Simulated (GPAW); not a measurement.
# MgO (Periclase): what the settings do to the optical spectrum, part 2 of 2

Aim: to see which settings the spectrum of MgO (Periclase) depends on, and what each costs. The cell comes from an older database entry, whose edges can differ from later determinations, mostly by under a per cent.

GPAW 26.7.0; DFT, PBE, plane-wave PAW (GPAW data sets), scalar-relativistic, RPA, optical limit.

So far, electronic dielectric constant ε∞, mean over x, y and z (by symmetry where fewer were run): step 4 (dielectric function, RPA) 3.02.

The database entry behind the starting cell differs from later determinations by our own check (about 0.1 % long), so it need not match the best structure at ambient conditions.

### 8. ALDA kernel with scissors of 0.5 eV

Level of this step: DFT, PBE, plane-wave PAW (GPAW data sets), scalar-relativistic, linear-response TDDFT with the ALDA kernel, optical limit (GPAW).

The input, df.py:

```python
from gpaw.response.df import DielectricFunction

df = DielectricFunction('full.gpw', frequencies={'type': 'nonlinear', 'domega0': 0.03, 'omega2': 8},
                        ecut=70,
                        eta=0.12,
                        nbands=22,
                        eshift=0.5,
                        txt='df.txt')
for direction in ['x']:
    df.get_dielectric_function(xc='ALDA', direction=direction, filename=f'df_{direction}.csv')
```

Run with:

```sh
$ OMP_NUM_THREADS=1 python df.py
```

Numbers of over 12 decimals in the logs are rounded to 6 here.

What it wrote:

```text
Using integrator: PointIntegrator
NonLinearFrequencyDescriptor(from 0.000 to 119.164 eV, 555 points)
Nonperiodic BCs:  [False False False]
Using integrator: PointIntegrator
NonLinearFrequencyDescriptor(from 0.000 to 119.164 eV, 555 points)
Nonperiodic BCs:  [False False False]

Calculating chi0 body with:
    Ground state adapter containing:
    Number of spins: 1
    Number of kpoints: 4913
    Number of irreducible kpoints: 165
    Number of completely occupied states: 8
    Number of partially occupied states: 8

    Linear response parametrization:
    q_c: [0.0, 0.0, 0.0]
[...]
Calculating chi0 optical extensions with:
    Ground state adapter containing:
    Number of spins: 1
    Number of kpoints: 4913
    Number of irreducible kpoints: 165
    Number of completely occupied states: 8
    Number of partially occupied states: 8

    Linear response parametrization:
    Number of frequency points: 555
    Planewave cutoff: 70.0
    Number of bands: 22
    Number of planewaves: 27
    Broadening (eta): 0.12
Integrating chi0 head and wings.

Symmetries of q_c:
    Direct symmetries (Uq -> q): 48
    Indirect symmetries (TUq -> q): 0
In total 48 allowed symmetries.

165 groups of equivalent kpoints. 96.641563% reduction.

Integral kind: spectral function wings
```

Wall time 18 s (1 thread of Arm Neoverse N1, shared host); peak memory 0.31 GiB.

This step gave:

- electronic dielectric constant ε∞, mean over x, y and z (by symmetry where fewer were run): 3.015
- main peak of Im epsilon, first axis: 11.62 eV

The Im ε has structure finer than the step of the table below, so its rows give means over 0.25 eV, whole bins alone (the curve runs from 0 to 14.0 eV). Peaks (eV: height): base run 8.767: 3.49, 11.177: 4.87; ALDA kernel with scissors of 0.5 eV 9.218: 3.86, 11.633: 4.98.

The runs together. Im ε against photon energy; means over each step:

| photon energy (eV) | base run | ALDA kernel with scissors of 0.5 eV |
| --- | --- | --- |
| 0.25 | 0.00119 | 0.00106 |
| 0.50 | 0.00239 | 0.00213 |
| 0.75 | 0.00362 | 0.00322 |
| 1.00 | 0.00490 | 0.00435 |
| 1.25 | 0.00625 | 0.00553 |
| 1.50 | 0.00768 | 0.00677 |
| 1.75 | 0.00923 | 0.00809 |
| 2.00 | 0.0109 | 0.00952 |
| 2.25 | 0.0128 | 0.0111 |
| 2.50 | 0.0150 | 0.0128 |
| 2.75 | 0.0174 | 0.0148 |
| 3.00 | 0.0204 | 0.0170 |
| 3.25 | 0.0240 | 0.0196 |
| 3.50 | 0.0286 | 0.0227 |
| 3.75 | 0.0349 | 0.0265 |
| 4.00 | 0.0441 | 0.0313 |
| 4.25 | 0.0601 | 0.0379 |
| 4.50 | 0.102 | 0.0478 |
| 4.75 | 0.228 | 0.0649 |
| 5.00 | 0.511 | 0.109 |
| 5.25 | 0.601 | 0.244 |
| 5.50 | 0.824 | 0.541 |
| 5.75 | 0.765 | 0.642 |
| 6.00 | 0.873 | 0.881 |
| 6.25 | 1.18 | 0.816 |
| 6.50 | 0.990 | 0.947 |
| 6.75 | 1.08 | 1.27 |
| 7.00 | 1.28 | 1.06 |
| 7.25 | 1.38 | 1.18 |
| 7.50 | 1.38 | 1.40 |
| 7.75 | 1.55 | 1.51 |
| 8.00 | 1.82 | 1.52 |
| 8.25 | 2.20 | 1.73 |
| 8.50 | 2.60 | 2.03 |
| 8.75 | 3.29 | 2.48 |
| 9.00 | 3.07 | 2.92 |
| 9.25 | 3.09 | 3.59 |
| 9.50 | 2.81 | 3.30 |
| 9.75 | 2.99 | 3.25 |
| 10.00 | 2.48 | 2.98 |
| 10.25 | 2.85 | 3.10 |
| 10.50 | 3.19 | 2.57 |
| 10.75 | 3.46 | 3.04 |
| 11.00 | 4.37 | 3.35 |
| 11.25 | 4.55 | 3.72 |
| 11.50 | 3.61 | 4.60 |
| 11.75 | 3.20 | 4.50 |
| 12.00 | 2.94 | 3.48 |
| 12.25 | 2.50 | 3.16 |
| 12.50 | 2.33 | 2.86 |
| 12.75 | 2.28 | 2.45 |
| 13.00 | 2.23 | 2.32 |
| 13.25 | 2.04 | 2.27 |
| 13.50 | 1.62 | 2.22 |
| 13.75 | 1.61 | 2.01 |

ε∞ stays at 3.02 and the main peak goes from 11.2 to 11.6 eV, at about the same cost with the bands' step included (this step alone took 18 s, against 18 s). Kernel and scissors change together here, so their effects are mixed.

### 9. ALDA kernel with scissors of 1 eV

df.py: that of step 8 with these lines changed.

```diff
@@ -6,3 +6,3 @@
                         nbands=22,
-                        eshift=0.5,
+                        eshift=1,
                         txt='df.txt')
```

Run with:

```sh
$ OMP_NUM_THREADS=1 python df.py
```

What it wrote:

```text
Using integrator: PointIntegrator
NonLinearFrequencyDescriptor(from 0.000 to 119.164 eV, 555 points)
Nonperiodic BCs:  [False False False]
Using integrator: PointIntegrator
NonLinearFrequencyDescriptor(from 0.000 to 119.164 eV, 555 points)
Nonperiodic BCs:  [False False False]

Calculating chi0 body with:
    Ground state adapter containing:
    Number of spins: 1
    Number of kpoints: 4913
    Number of irreducible kpoints: 165
    Number of completely occupied states: 8
    Number of partially occupied states: 8

    Linear response parametrization:
    q_c: [0.0, 0.0, 0.0]
[...]
Calculating chi0 optical extensions with:
    Ground state adapter containing:
    Number of spins: 1
    Number of kpoints: 4913
    Number of irreducible kpoints: 165
    Number of completely occupied states: 8
    Number of partially occupied states: 8

    Linear response parametrization:
    Number of frequency points: 555
    Planewave cutoff: 70.0
    Number of bands: 22
    Number of planewaves: 27
    Broadening (eta): 0.12
Integrating chi0 head and wings.

Symmetries of q_c:
    Direct symmetries (Uq -> q): 48
    Indirect symmetries (TUq -> q): 0
In total 48 allowed symmetries.

165 groups of equivalent kpoints. 96.641563% reduction.

Integral kind: spectral function wings
```

Run time: 18 s. Hardware: 1 thread; peak memory 0.31 GiB.

This step gave:

```
electronic dielectric constant ε∞, mean over x, y and z (by symmetry where fewer were run) : 2.932
main peak of Im epsilon, first axis                                                        : 12.12 eV
```

The runs together. The Im ε by photon energy; read off at these points:

| photon energy (eV) | base run | ALDA kernel with scissors of 1 eV |
| --- | --- | --- |
| 0.000 | 0 | 0 |
| 0.250 | 0.00119 | 9.0e-4 |
| 0.500 | 0.00239 | 0.00181 |
| 0.750 | 0.00362 | 0.00273 |
| 1.000 | 0.00490 | 0.00368 |
| 1.250 | 0.00624 | 0.00467 |
| 1.500 | 0.00767 | 0.00570 |
| 1.750 | 0.00922 | 0.00678 |
| 2.000 | 0.0109 | 0.00794 |
| 2.250 | 0.0128 | 0.00919 |
| 2.500 | 0.0149 | 0.0105 |
| 2.750 | 0.0174 | 0.0120 |
| 3.000 | 0.0204 | 0.0137 |
| 3.250 | 0.0240 | 0.0156 |
| 3.500 | 0.0285 | 0.0178 |
| 3.750 | 0.0347 | 0.0203 |
| 4.000 | 0.0438 | 0.0234 |
| 4.250 | 0.0593 | 0.0271 |
| 4.500 | 0.0971 | 0.0319 |
| 4.750 | 0.220 | 0.0384 |
| 5.000 | 0.552 | 0.0481 |
| 5.250 | 0.583 | 0.0646 |
| 5.500 | 0.784 | 0.104 |
| 5.615 | 1.04 | 0.153 |
| 5.750 | 0.712 | 0.236 |
| 6.000 | 0.882 | 0.580 |
| 6.250 | 1.20 | 0.624 |
| 6.500 | 0.938 | 0.839 |
| 6.750 | 1.08 | 0.760 |
| 7.000 | 1.25 | 0.950 |
| 7.250 | 1.41 | 1.28 |
| 7.500 | 1.40 | 1.01 |
| 7.750 | 1.49 | 1.17 |
| 8.000 | 1.83 | 1.37 |
| 8.250 | 2.23 | 1.52 |
| 8.500 | 2.48 | 1.54 |
| 8.750 | 3.48 | 1.67 |
| 9.000 | 3.06 | 2.03 |
| 9.250 | 3.15 | 2.52 |
| 9.500 | 2.75 | 2.81 |
| 9.684 | 3.13 | 3.76 |
| 9.750 | 3.06 | 3.83 |
| 10.000 | 2.44 | 3.31 |
| 10.250 | 2.89 | 3.30 |
| 10.500 | 3.17 | 2.92 |
| 10.750 | 3.44 | 3.15 |
| 11.000 | 4.37 | 2.52 |
| 11.177 | 4.87 | 2.69 |
| 11.250 | 4.63 | 3.13 |
| 11.500 | 3.62 | 3.32 |
| 11.750 | 3.19 | 3.70 |
| 12.000 | 2.92 | 4.65 |
| 12.102 | 2.67 | 4.96 |
| 12.250 | 2.50 | 4.53 |
| 12.500 | 2.32 | 3.46 |
| 12.750 | 2.29 | 3.18 |
| 13.000 | 2.24 | 2.81 |
| 13.250 | 2.04 | 2.46 |
| 13.500 | 1.59 | 2.32 |
| 13.750 | 1.60 | 2.28 |

ε∞ goes from 3.02 to 2.93 and the main peak goes from 11.2 to 12.1 eV, at about the same cost with the bands' step included (this step alone took 18 s, against 18 s). Kernel and scissors change together here, so their effects are mixed.

### 10. The ladder

Times include the step that made the bands; memory is that of the last step alone.

Times are for 1 thread of Arm Neoverse N1, shared host. The series side by side:

| no. | run | electronic dielectric constant ε∞, mean over x, y and z (by symmetry where fewer were run) | time | memory (GiB) |
| --- | --- | --- | --- | --- |
| 1 | dielectric function, RPA | 3.025 | 1.7 min | 0.22 |
| 2 | scissors of 2 eV | 2.725 | 1.7 min | 0.22 |
| 3 | scissors of 3 eV | 2.610 | 1.7 min | 0.22 |
| 4 | ALDA kernel | 3.107 | 1.7 min | 0.31 |
| 5 | ALDA kernel with scissors of 0.5 eV | 3.015 | 1.7 min | 0.31 |
| 6 | ALDA kernel with scissors of 1 eV | 2.932 | 1.7 min | 0.31 |

### 11. Results

| Quantity | Value |
| --- | --- |
| electronic dielectric constant ε∞, mean over x, y and z (by symmetry where fewer were run) (RPA) | 3.02 |
| main peak of Im epsilon, first axis | 11.2 eV |

What this shows: ε∞ moves most in “scissors of 3 eV” (-14 %), “scissors of 2 eV” (-10 %) and “ALDA kernel with scissors of 1 eV” (-3 %). It changes by under 1 % in “ALDA kernel with scissors of 0.5 eV”. On the mesh the gap is 4.72 eV and the least direct gap 4.72 eV. Across the runs of step 10 the electronic dielectric constant ε∞, mean over x, y and z (by symmetry where fewer were run) runs from 2.61 (scissors of 3 eV) to 3.11 (ALDA kernel). In the base spectrum excitons and phonon-assisted transitions are missing; PBE gaps are as a rule too small, which pulls the onset down and ε∞ up. The sum runs over mesh points, so small or evenly spaced maxima can still be ripples of the mesh. In this version of GPAW the matrix elements of the optical limit are incomplete, which can lower ε − 1 by up to a tenth where first-row anions or d states rule, and shift it by more in d metals.

[Machine, clock and banner lines and Python warnings are left out of the logs.]

[Logs are printed without paths, hosts, clocks, repeated set-up lines and the standing remarks that a program may print on its own settings, such as how far it seeks lower states.]

[Hosts, paths, dates, database ids (printed as entryN), source tags and the programs' standing remarks are cut or masked in the printed files.]
